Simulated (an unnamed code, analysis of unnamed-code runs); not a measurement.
# monolayer CdBr2 with O_Br, part 2 of 2

We look for the structure, spin, formation energy and gap states of neutral O_Br in monolayer CdBr2. Model: a cell of 27 host atoms with 1 Br taken out and 1 O put in.

unnamed code; plane-wave PAW DFT, PBE; supercells relaxed in a periodic cell with vacuum, the primitive cell and the final single points with the Coulomb interaction cut along the normal.

So far, gap on the k-mesh (eV): step 4 (band edges against the vacuum level) 3.24.

## 5. Relaxing the neutral defect

Level of this step: plane-wave PAW DFT, PBE, fully periodic cell with vacuum; relaxation of a defect in a monolayer at fixed charge, a uniform background where charged (unnamed code).

Atoms start from random displacements, so no symmetry is imposed. The relaxation runs in a plain periodic cell, 17 Å high against 33 Å with the cut-off, with 14 Å between the perfect sheet and its image; that is cheaper, but a defect with a dipole feels the field of its images there. The electron count is odd, and the moment is held at 1 μB.

q0_M1.relax/input.yaml

```yaml
crystal:
  lattice:
    - [12.18302058, 0.0, 0.0]
    - [-6.09151029, 10.55080531, 0.0]
    - [0.0, 0.0, 17.0]
  atoms:
    - { symbol: Cd, position: [0.22222222, 0.11111111, 0.5] }
    - { symbol: Br, position: [0.0, 0.0, 0.40777255] }
    - { symbol: Br, position: [0.11111111, 0.22222222, 0.59222745] }
    - { symbol: Cd, position: [0.22222222, 0.44444444, 0.5] }
    - { symbol: Br, position: [0.0, 0.33333333, 0.40777255] }
    - { symbol: Br, position: [0.11111111, 0.55555556, 0.59222745] }
    - { symbol: Cd, position: [0.22222222, 0.77777778, 0.5] }
    - { symbol: Br, position: [0.0, 0.66666667, 0.40777255] }
    - { symbol: Br, position: [0.11111111, 0.88888889, 0.59222745] }
    - { symbol: Cd, position: [0.55555556, 0.11111111, 0.5] }
    - { symbol: Br, position: [0.33333333, 0.0, 0.40777255] }
    - { symbol: Br, position: [0.44444444, 0.22222222, 0.59222745] }
    - { symbol: Cd, position: [0.55555556, 0.44444444, 0.5] }
    - { symbol: Br, position: [0.33333333, 0.33333333, 0.40777255] }
    - { symbol: O, position: [0.44444444, 0.55555556, 0.59222745] }
    - { symbol: Cd, position: [0.55555556, 0.77777778, 0.5] }
    - { symbol: Br, position: [0.33333333, 0.66666667, 0.40777255] }
    - { symbol: Br, position: [0.44444444, 0.88888889, 0.59222745] }
    - { symbol: Cd, position: [0.88888889, 0.11111111, 0.5] }
    - { symbol: Br, position: [0.66666667, 0.0, 0.40777255] }
    - { symbol: Br, position: [0.77777778, 0.22222222, 0.59222745] }
    - { symbol: Cd, position: [0.88888889, 0.44444444, 0.5] }
    - { symbol: Br, position: [0.66666667, 0.33333333, 0.40777255] }
    - { symbol: Br, position: [0.77777778, 0.55555556, 0.59222745] }
    - { symbol: Cd, position: [0.88888889, 0.77777778, 0.5] }
    - { symbol: Br, position: [0.66666667, 0.66666667, 0.40777255] }
    - { symbol: Br, position: [0.77777778, 0.88888889, 0.59222745] }
basis:
  ecutwfc: 420
  xc_grid: 2
hamiltonian:
  xc: pbe
kpoints:
  mp_grid: { grid: [2, 2, 1] }
magnetization:
  spin_polarized: true
  initial_magnetization: 1
  spin_locking: { lock_magnetization: hard }
scf:
  occupations: { method: fixed }
  max_iter: 100
output:
  forces: true
relax:
  f_tol: 0.02
  max_steps: 80
  random_displacement: { amplitude: 0.08, seed: 9493 }
```

Started as:

```sh
$ dft run input.yaml --threads 4 --pin off --max-ram 15073MiB --backend cpu --events-out ev --progress --plain --runs-dir out
```

Numbers of over 12 decimals in the logs are rounded to 6 here.

Output:

```text
[...]
Crystal: 27 atoms, lattice volume = 2185.192 Å³
Basis set: ecut = 420 eV, 42759 PW (Γ), exchange–correlation on 180×180×240 points (8 copies of the dense FFT grid, shifted against one another)
Bands: 184, of which v1, the nominal top of the filled ones, is band 153 counted from 1 (152 counted from 0)
Symmetry: 1 space group operations
k-points: 4
[...]
Starting moments: Σ|m| = 1 μB on 27 of 27 sites
[...]
SCF iter   1: F=—  HF=-122196.794949 eV  |F-HF|=—  |Δ(HF+E_count)|=         —  Δρ=1.41e-2 (↑1.41e-2 ↓1.41e-2)  dr2=3.55e1  dr2_m=1.50e-2  M=1.000 μB ∫|m|=1.035 μB  β_m=0.30  ethr=3.10e-3  ⟨swp⟩=5.5  Hψ=4740  notcnv=0  defer=204
[...]
spin=Collinear: Resta preconditioning applied to the charge; magnetization (m = ρ↑ − ρ↓) channel mixes plain (no charge-response kernel on spin).
SCF iter   2: F=—  HF=-122191.812207 eV  |F-HF|=—  |Δ(HF+E_count)|=    4.98e0  Δρ=1.68e-2 (↑8.91e-3 ↓1.68e-2)  dr2=1.73e1  dr2_m=5.06e-1  M=1.000 μB ∫|m|=1.063 μB  β_m=0.26  ethr=3.10e-3  ⟨swp⟩=3.4  Hψ=2575  notcnv=0  defer=214
[...]
SCF iter  19: F=-122189.774948 eV  HF=-122189.774948 eV  |F-HF|=4.93e-8  |Δ(HF+E_count)|=   2.45e-6  Δρ=5.48e-6 (↑7.66e-7 ↓5.48e-6)  dr2=2.92e-7  dr2_m=1.50e-7  M=1.000 μB ∫|m|=1.163 μB  ethr=8.48e-10  ⟨swp⟩=4.2  Hψ=4102  notcnv=0
SCF 1 converged in 19 iterations: F = -122189.774948 eV  dr2 = 2.92e-7
[...]
relax step   1: F+E_penalty+E_count = -122189.77494807 eV  Δ(F+E_penalty+E_count) = +0.000e0 eV  max|allowed force component| = 1.827e0 eV/Å  Δτ_max = 0.0000 Å  (19 SCF iters, dr2 threshold 1.00e-5 eV, accepted)
[...]
relax step   2: F+E_penalty+E_count = -122190.44633077 eV  Δ(F+E_penalty+E_count) = -6.714e-1 eV  max|allowed force component| = 1.751e0 eV/Å  Δτ_max = 0.1986 Å  (10 SCF iters, dr2 threshold 1.00e-4 eV, accepted)
relax step   3: F+E_penalty+E_count = -122190.91695831 eV  Δ(F+E_penalty+E_count) = -4.706e-1 eV  max|allowed force component| = 1.365e0 eV/Å  Δτ_max = 0.1932 Å  (9 SCF iters, dr2 threshold 1.00e-4 eV, accepted)
relax step   4: F+E_penalty+E_count = -122191.22368683 eV  Δ(F+E_penalty+E_count) = -3.067e-1 eV  max|allowed force component| = 7.383e-1 eV/Å  Δτ_max = 0.1950 Å  (9 SCF iters, dr2 threshold 1.00e-4 eV, accepted)
relax step   5: F+E_penalty+E_count = -122191.34836857 eV  Δ(F+E_penalty+E_count) = -1.247e-1 eV  max|allowed force component| = 1.409e-1 eV/Å  Δτ_max = 0.1970 Å  (9 SCF iters, dr2 threshold 1.00e-4 eV, accepted)
relax step   6: F+E_penalty+E_count = -122191.36987335 eV  Δ(F+E_penalty+E_count) = -2.150e-2 eV  max|allowed force component| = 7.773e-2 eV/Å  Δτ_max = 0.1977 Å  (10 SCF iters, dr2 threshold 1.24e-6 eV, accepted)
[...]
relax step   7: F+E_penalty+E_count = -122191.37700998 eV  Δ(F+E_penalty+E_count) = -7.137e-3 eV  max|allowed force component| = 9.794e-3 eV/Å  Δτ_max = 0.0330 Å  (10 SCF iters, accepted)
SCF converged after 10 iterations
Stability checked in part: among states of this total moment the steps that led to this state did not find it unstable. No probe was made; neither looks for a lower state of another moment (fixed_total_moment; see scf.lower_state_search)
Magnetization: 1.0000 μB (153.0000 up, 152.0000 down)
Absolute magnetization: 1.1183 μB (∫|ρ↑−ρ↓|, with the PAW one-centre terms)
[...]
Per-site moments (μB) at R_I (Å): [(8.846736279569484e-5, 1.158445), (0.0024572, 1.161050), (0.000256993, 1.159130), [... 24 left out ...]
Free energy (F): -122191.377010 eV
[...]
Internal energy: -122191.377010 eV  (E = F + TS)
E sigma→0 (E₀):  -122191.377010 eV
Fermi energy:    -3.290602 (↑ -3.321942, ↓ -3.290602) eV
[...]
--- Forces (eV/Å), atoms counted from 1 ---
  atom   1  Cd    -0.00160361     0.00765391    -0.00401656
  atom   2  Br    -0.00198178    -0.00025063    -0.00324229
  atom   3  Br     0.00283395    -0.00182558    -0.00342299
  atom   4  Cd    -0.00979415    -0.00375521     0.00447970
  atom   5  Br     0.00161983    -0.00123954     0.00409690
  atom   6  Br     0.00034743    -0.00083835    -0.00266210
  atom   7  Cd     0.00264087    -0.00219942    -0.00107150
  atom   8  Br    -0.00100702    -0.00298452    -0.00191474
  atom   9  Br    -0.00225405    -0.00149677     0.00402966
  atom  10  Cd     0.00148293    -0.00167342    -0.00277650
  atom  11  Br     0.00208739     0.00415581    -0.00179458
  atom  12  Br    -0.00206110     0.00192560     0.00083078
  atom  13  Cd     0.00911417    -0.00360191     0.00237602
  atom  14  Br    -0.00100294    -0.00273105     0.00537333
  atom  15  O     -0.00084858    -0.00183757     0.00245108
  atom  16  Cd    -0.00136805     0.00845247     0.00312127
  atom  17  Br    -0.00342321     0.00118168    -0.00111726
  atom  18  Br     0.00104440    -0.00230190    -0.00071012
  atom  19  Cd     0.00008058     0.00215854     0.00032620
  atom  20  Br     0.00045305    -0.00040860     0.00172830
  atom  21  Br    -0.00076409    -0.00017125    -0.00709520
  atom  22  Cd     0.00393665    -0.00056682    -0.00146519
  atom  23  Br    -0.00029305     0.00009023     0.00293146
  atom  24  Br    -0.00342208     0.00313065     0.00133352
  atom  25  Cd    -0.00226930    -0.00136483    -0.00240581
  atom  26  Br     0.00421621     0.00259697     0.00085145
  atom  27  Br     0.00223903    -0.00209617    -0.00024316
  max |Σ_I F_I| component: 8.33e-6 eV/Å
--- Relaxed structure (7 steps of the walk, 7 accepted, 0 SCFs on fresh bases) ---
  F+E_penalty+E_count = -122191.37700998 eV   max|allowed force component| = 9.794e-3 eV/Å
  atoms:
    - { symbol: Cd, position: [0.223140, 0.111894, 0.503631] }
    - { symbol: Br, position: [0.000355, 0.000882, 0.412427] }
    - { symbol: Br, position: [0.117685, 0.229043, 0.594282] }
    - { symbol: Cd, position: [0.234475, 0.450589, 0.500396] }
    - { symbol: Br, position: [0.002183, 0.334755, 0.412703] }
    - { symbol: Br, position: [0.117766, 0.555824, 0.594269] }
    - { symbol: Cd, position: [0.223277, 0.778069, 0.503633] }
    - { symbol: Br, position: [0.000481, 0.666647, 0.412372] }
    - { symbol: Br, position: [0.111923, 0.889461, 0.595890] }
    - { symbol: Cd, position: [0.557122, 0.112162, 0.504070] }
    - { symbol: Br, position: [0.334735, 0.000668, 0.412385] }
    - { symbol: Br, position: [0.445550, 0.228811, 0.594293] }
    - { symbol: Cd, position: [0.550473, 0.450507, 0.500435] }
    - { symbol: Br, position: [0.331340, 0.328234, 0.404844] }
    - { symbol: O, position: [0.445378, 0.556238, 0.538402] }
    - { symbol: Cd, position: [0.550817, 0.767205, 0.500761] }
    - { symbol: Br, position: [0.331731, 0.669947, 0.405077] }
    - { symbol: Br, position: [0.445636, 0.883932, 0.594420] }
    - { symbol: Cd, position: [0.889329, 0.112199, 0.503919] }
    - { symbol: Br, position: [0.666728, -0.000771, 0.412868] }
    - { symbol: Br, position: [0.778706, 0.222916, 0.597127] }
    - { symbol: Cd, position: [0.889259, 0.444305, 0.503949] }
    - { symbol: Br, position: [0.666675, 0.334536, 0.412743] }
    - { symbol: Br, position: [0.772440, 0.555611, 0.594230] }
    - { symbol: Cd, position: [0.889155, 0.778076, 0.503658] }
    - { symbol: Br, position: [0.672604, 0.669870, 0.405051] }
    - { symbol: Br, position: [0.772554, 0.883875, 0.594377] }
```

Wall time 7.1 min (4 threads of Arm Neoverse V2, shared host); peak memory 7.2 GiB; 28 min of CPU time.

In the next tables energies count from the displaced start, and moves from the positions in the input.

Relaxation path:

```tsv
step	energy less that of the first step (eV)	largest force component (eV/Å)
1	0.0000	1.8270
2	-0.6714	1.7513
3	-1.1420	1.3645
4	-1.4487	0.7383
5	-1.5734	0.1409
6	-1.5949	0.0777
7	-1.6021	0.0098
```

The atoms that moved most (Å, from the sites as typed, ahead of the random displacement, the mean shift of all atoms taken out):

```tsv
atom	dx	dy	dz	length
O15	0.001	0.001	-0.923	0.923
Cd4	0.106	0.059	-0.001	0.121
Cd13	-0.105	0.058	0.000	0.120
Cd16	0.000	-0.118	0.005	0.118
Br14	0.001	-0.060	-0.057	0.083
Br20	-0.001	-0.014	0.079	0.080
Br3	0.032	0.066	0.027	0.078
Br23	-0.013	0.007	0.077	0.078
```

Final coordinates:

```xyz
27
Lattice="12.1830 0.0000 0.0000 -6.0915 10.5508 0.0000 0.0000 0.0000 17.0000" Properties=species:S:1:pos:R:3
Cd    2.0369    1.1806    8.5617
Br   -0.0011    0.0093    7.0113
Br    0.0385    2.4166   10.1028
Cd    0.1118    4.7541    8.5067
Br   -2.0126    3.5319    7.0160
Br   -1.9511    5.8644   10.1026
Cd   -2.0194    8.2093    8.5618
Br   -4.0550    7.0337    7.0103
Br   -4.0546    9.3845   10.1301
Cd    6.1042    1.1834    8.5692
Br    4.0740    0.0070    7.0105
Br    4.0343    2.4141   10.1030
Cd    3.9622    4.7532    8.5074
Br    2.0373    3.4631    6.8823
O     2.0377    5.8688    9.1528
Cd    2.0372    8.0946    8.5129
Br   -0.0395    7.0685    6.8863
Br    0.0447    9.3262   10.1051
Cd   10.1513    1.1838    8.5666
Br    8.1275   -0.0081    7.0188
Br    8.1291    2.3519   10.1512
Cd    8.1274    4.6878    8.5671
Br    6.0843    3.5296    7.0166
Br    6.0261    5.8621   10.1019
Cd    6.0929    8.2093    8.5622
Br    4.1138    7.0677    6.8859
Br    4.0279    9.3256   10.1044
```

The atoms nearest to the centre after the run:

```tsv
atom	distance (Å)
O15	0.915
Cd4	2.710
Cd13	2.719
Cd16	2.721
Br3	3.980
Br6	3.982
Br17	3.983
Br14	3.987
Br12	3.988
Br26	3.990
Br18	3.994
Br24	3.996
Br27	3.999
```

With the common shift of the atoms taken out, the largest displacement is 0.92 Å, and the sheet with its defect is 0.13 Å thicker than the perfect one.

## 6. Energies and states on the vacuum scale

Single points with the cut-off give energies without the images along the normal, and levels against the vacuum; the images in the plane remain.

The cell differs from the one that the last finished run ended in (c 17.000 → 33.000 Å).

q0_M1.point.pbe/input.yaml

```yaml
crystal:
  lattice:
    - [12.18302058, 0.0, 0.0]
    - [-6.09151029, 10.55080531, 0.0]
    - [0.0, 0.0, 33.0]
  atoms:
    - { symbol: Cd, position: [0.22314037, 0.11189442, 0.50187043] }
    - { symbol: Br, position: [0.00035466, 0.00088213, 0.45488653] }
    - { symbol: Br, position: [0.11768463, 0.22904293, 0.54856974] }
    - { symbol: Cd, position: [0.23447475, 0.45058919, 0.50020419] }
[... 1 atom line left out ...]
    - { symbol: Br, position: [0.11776592, 0.55582396, 0.5485627] }
[... 6 atom lines left out ...]
    - { symbol: Cd, position: [0.55047272, 0.45050738, 0.50022422] }
[... 1 atom line left out ...]
    - { symbol: O, position: [0.44537769, 0.55623796, 0.51978265] }
    - { symbol: Cd, position: [0.55081661, 0.76720487, 0.50039193] }
[... 10 atom lines left out ...]
    - { symbol: Br, position: [0.77255394, 0.883875, 0.5486184] }
  periodic: [true, true, false]
basis:
  ecutwfc: 420
  xc_grid: 2
hamiltonian:
  xc: pbe
kpoints:
  mp_grid: { grid: [2, 2, 1] }
magnetization:
  spin_polarized: true
  initial_magnetization: 1
  spin_locking: { lock_magnetization: hard }
scf:
  occupations: { method: fixed }
  max_iter: 100
output:
  forces: true
  eigenvalues: true
  eigenstates: { localisation: true }
  populations: true
checkpoint:
  write: "../q0_M1.point.pbe.run"
  compress: false
  write_wavefunctions: false
  write_every: 100000
```

Output:

```text
[...]
Crystal: 27 atoms, lattice volume = 4241.842 Å³
Basis set: ecut = 420 eV, 82977 PW (Γ), exchange–correlation on 180×180×450 points (8 copies of the dense FFT grid, shifted against one another)
Bands: 184, of which v1, the nominal top of the filled ones, is band 153 counted from 1 (152 counted from 0)
Symmetry: 1 space group operations
[...]
k-points: 4
[...]
Starting moments: Σ|m| = 1 μB on 27 of 27 sites
[...]
SCF iter   1: F=—  HF=-122197.784102 eV  |F-HF|=—  |Δ(HF+E_count)|=         —  Δρ=9.27e-3 (↑9.27e-3 ↓9.25e-3)  dr2=2.70e1  dr2_m=1.29e-2  M=1.000 μB ∫|m|=1.033 μB  β_m=0.30  ethr=3.10e-3  ⟨swp⟩=5.2  Hψ=5530  notcnv=0  defer=220
[...]
SCF iter  18: F=-122191.376733 eV  HF=-122191.376733 eV  |F-HF|=1.46e-10  |Δ(HF+E_count)|=   7.73e-9  Δρ=2.58e-7 (↑1.86e-7 ↓2.58e-7)  dr2=1.56e-9  dr2_m=1.59e-9  M=1.000 μB ∫|m|=1.122 μB  ethr=2.20e-11  ⟨swp⟩=3.6  Hψ=3853  notcnv=0
SCF 1 converged in 18 iterations: F = -122191.376733 eV  dr2 = 1.56e-9
[...]
SCF converged after 18 iterations
[...]
the last check of whether an eigenvalue changes by more than its tolerance under the output density was not made (no_room)
Magnetization: 1.0000 μB (153.0000 up, 152.0000 down)
Absolute magnetization: 1.1206 μB (∫|ρ↑−ρ↓|, with the PAW one-centre terms)
[...]
Per-site moments (μB) at R_I (Å): [(8.817431799703082e-5, 1.158445), (0.00245992, 1.161050), (0.000258228, 1.159130), [... 24 left out ...]
Free energy (F): -122191.376733 eV
[...]
Internal energy: -122191.376733 eV  (E = F + TS)
E sigma→0 (E₀):  -122191.376733 eV
Fermi energy:    -7.259984 (↑ -7.292086, ↓ -7.259984) eV
[...]
--- Forces (eV/Å), atoms counted from 1 ---
  atom   1  Cd    -0.00160584     0.00776783    -0.00668202
  atom   2  Br    -0.00199159    -0.00025279    -0.00198303
  atom   3  Br     0.00279286    -0.00187722    -0.00207316
  atom   4  Cd    -0.00911778    -0.00338954     0.00200961
  [... 1 atom left out ...]
  atom   6  Br     0.00028496    -0.00084706    -0.00131544
  [... 5 atoms left out ...]
  atom  12  Br    -0.00201894     0.00187972     0.00217725
  atom  13  Cd     0.00842529    -0.00324140    -0.00008144
  atom  14  Br    -0.00099718    -0.00297800     0.00650830
  atom  15  O     -0.00084662    -0.00183062     0.00374293
  atom  16  Cd    -0.00137926     0.00767674     0.00067459
  atom  17  Br    -0.00363903     0.00131113     0.00001044
  [... 8 atoms left out ...]
  atom  26  Br     0.00443852     0.00272433     0.00197009
  [... 1 atom left out ...]
  max |Σ_I F_I| component: 3.12e-6 eV/Å
--- Band table (eV; the first three rows and the last of 8) ---
[...]
[... further k-points left out ...]
  ° read free of the cell's end (the report's vacuum.weakly_bound_levels)
--- Löwdin populations: 27 sites ---
  site symbol       q [e]    m [muB]
     0     Cd     18.7464    -0.0001
     1     Br      7.5237     0.0028
     2     Br      7.5322     0.0001
     3     Cd     18.7060    -0.0031
  [... 1 atom left out ...]
     5     Br      7.5323     0.0001
  [... 5 atoms left out ...]
    11     Br      7.5319     0.0000
    12     Cd     18.7059    -0.0031
    13     Br      7.5083     0.0479
    14      O      6.7457     0.8629
    15     Cd     18.7057    -0.0030
    16     Br      7.5069     0.0504
  [... 8 atoms left out ...]
    25     Br      7.5069     0.0509
  [... 1 atom left out ...]
  spilling = 0.005660 (of n_electrons = 305.000000)
```

The job ended after 4.5 min (4 threads; peak memory 14 GiB; 18 min of CPU time).

With the cut-off the largest force on the relaxed structure is 0.010 eV/Å, so the structure stays at rest.

States next to the filling edge at the first k-point, on the run's own zero (eigenstates.tsv). The participation number counts the atoms that a state is spread over, of 27; bands count from 0.

```tsv
spin	band	energy (eV)	occupation	participation	largest share on	share
down	146	-7.346	1.00	13.4	Br8	0.15
down	147	-7.303	1.00	13.7	Br5	0.10
down	148	-7.292	1.00	16.8	Br26	0.11
down	149	-7.291	1.00	16.7	Br14	0.11
down	150	-7.277	1.00	9.8	Br20	0.18
down	151	-7.276	1.00	9.6	O15	0.18
down	152	-6.850	0.00	1.6	O15	0.79
down	153	-4.093	0.00	25.9	Cd13	0.05
down	154	-3.290	0.00	17.9	Cd25	0.09
down	155	-3.268	0.00	18.4	Cd10	0.13
down	156	-3.265	0.00	14.4	Cd10	0.17
up	147	-7.356	1.00	14.8	Br26	0.11
up	148	-7.351	1.00	15.1	Br2	0.12
up	149	-7.351	1.00	15.1	Br8	0.13
up	150	-7.305	1.00	15.9	Br26	0.10
up	151	-7.304	1.00	11.7	Br24	0.14
up	152	-7.303	1.00	11.9	Br6	0.15
up	153	-4.112	0.00	25.7	Cd13	0.05
up	154	-3.314	0.00	19.5	Cd4	0.09
up	155	-3.276	0.00	18.8	Cd10	0.10
up	156	-3.266	0.00	13.4	Cd10	0.19
up	157	-3.265	0.00	12.4	Cd22	0.17
```

Under PBE at the first k-point of a 2×2×1 Γ-centred mesh, the highest filled state is spin down, spread over 10 of 27 atoms, and the lowest empty one, 0.43 eV above it, is spin down, spread over 2 of 27 atoms.

Valence electrons by atom (Löwdin), nearest atoms first, with the excess over far atoms of the same element, which can also hold differences between inequivalent host sites (the log counts sites from 0):

```tsv
atom	distance from the centre (Å)	electrons	excess
O15	0.92	6.746	-
Cd4	2.71	18.706	-0.041
Cd13	2.72	18.706	-0.041
Cd16	2.72	18.706	-0.041
Br3	3.98	7.532	0.005
Br6	3.98	7.532	0.005
Br17	3.98	7.507	-0.020
Br14	3.99	7.508	-0.019
```

The largest moments in the atoms' spheres: O15 0.77, Br26 0.04, Br17 0.04, Br14 0.04, Cd16 0.00, Cd13 0.00 μB.

Formation energy from total energies, with Br (solid Br2 (Cmce)) and O (O2 molecule) as references:

```tsv
total moment (μB)	formation energy (eV)
1	1.61
```

At the limits that the elements set: 1.61 eV (Br-rich) and 0.29 eV (Cd-rich); other compounds of these elements are not counted.

Levels in the gap that spread over about a quarter of the atoms at most (wider ones, and those within about 0.1 eV of an edge, are left out):

```tsv
spin	occupation	above the perfect sheet's valence top (eV)	atoms it spreads over
down	0.00	0.45	1.6
```

## 7. What came out

```json
{
  "valence top of the perfect sheet below vacuum": "7.30 eV",
  "gap of the perfect sheet (PBE)": "3.24 eV",
  "largest displacement, common shift taken out": "0.92 Å",
  "atoms nearest to the centre": "O 0.92, Cd 2.71, Cd 2.72, Cd 2.72, Br 3.98, Br 3.98, Br 3.98, Br 3.99, Br 3.99, Br 3.99, Br 3.99, Br 4.00, Br 4.00 Å",
  "formation energy, elements as references (PBE)": "1.61 eV",
  "moment of the lowest state among those obtained": "1 μB",
  "levels over 0.1 eV inside the gap, on about a quarter of the atoms or fewer": "1"
}
```

In words: Under PBE the neutral defect costs 1.61 eV against the perfect sheet and the elements' reference phases, with the moment held at 1 μB, the only one obtained. 1 localised Kohn–Sham level lies inside the gap, counting those on about a quarter of the atoms or fewer and clear of the band edges; the lowest empty one is 2.79 eV below the conduction bottom. Keep in mind: the images lie 12.2 Å apart in the plane; semilocal functionals make the gap too small and spread bound carriers; Kohn–Sham levels are not transition levels, and excitons, strong in sheets, are left out; the binding of the gas molecule that sets a chemical potential is uncorrected; a free-standing sheet, no substrate.

[Logs are printed without paths, hosts, clocks, repeated set-up lines and the standing remarks that a program may print on its own settings, such as how far it seeks lower states.]

[Hosts, paths, dates, database ids (printed as entryN), source tags and the programs' standing remarks are cut or masked in the printed files.]

[Maps of the electrostatic potential energy from the unnamed code leave out the sawtooth potential of an applied field or a dipole correction, so their vacuum need not be flat.]
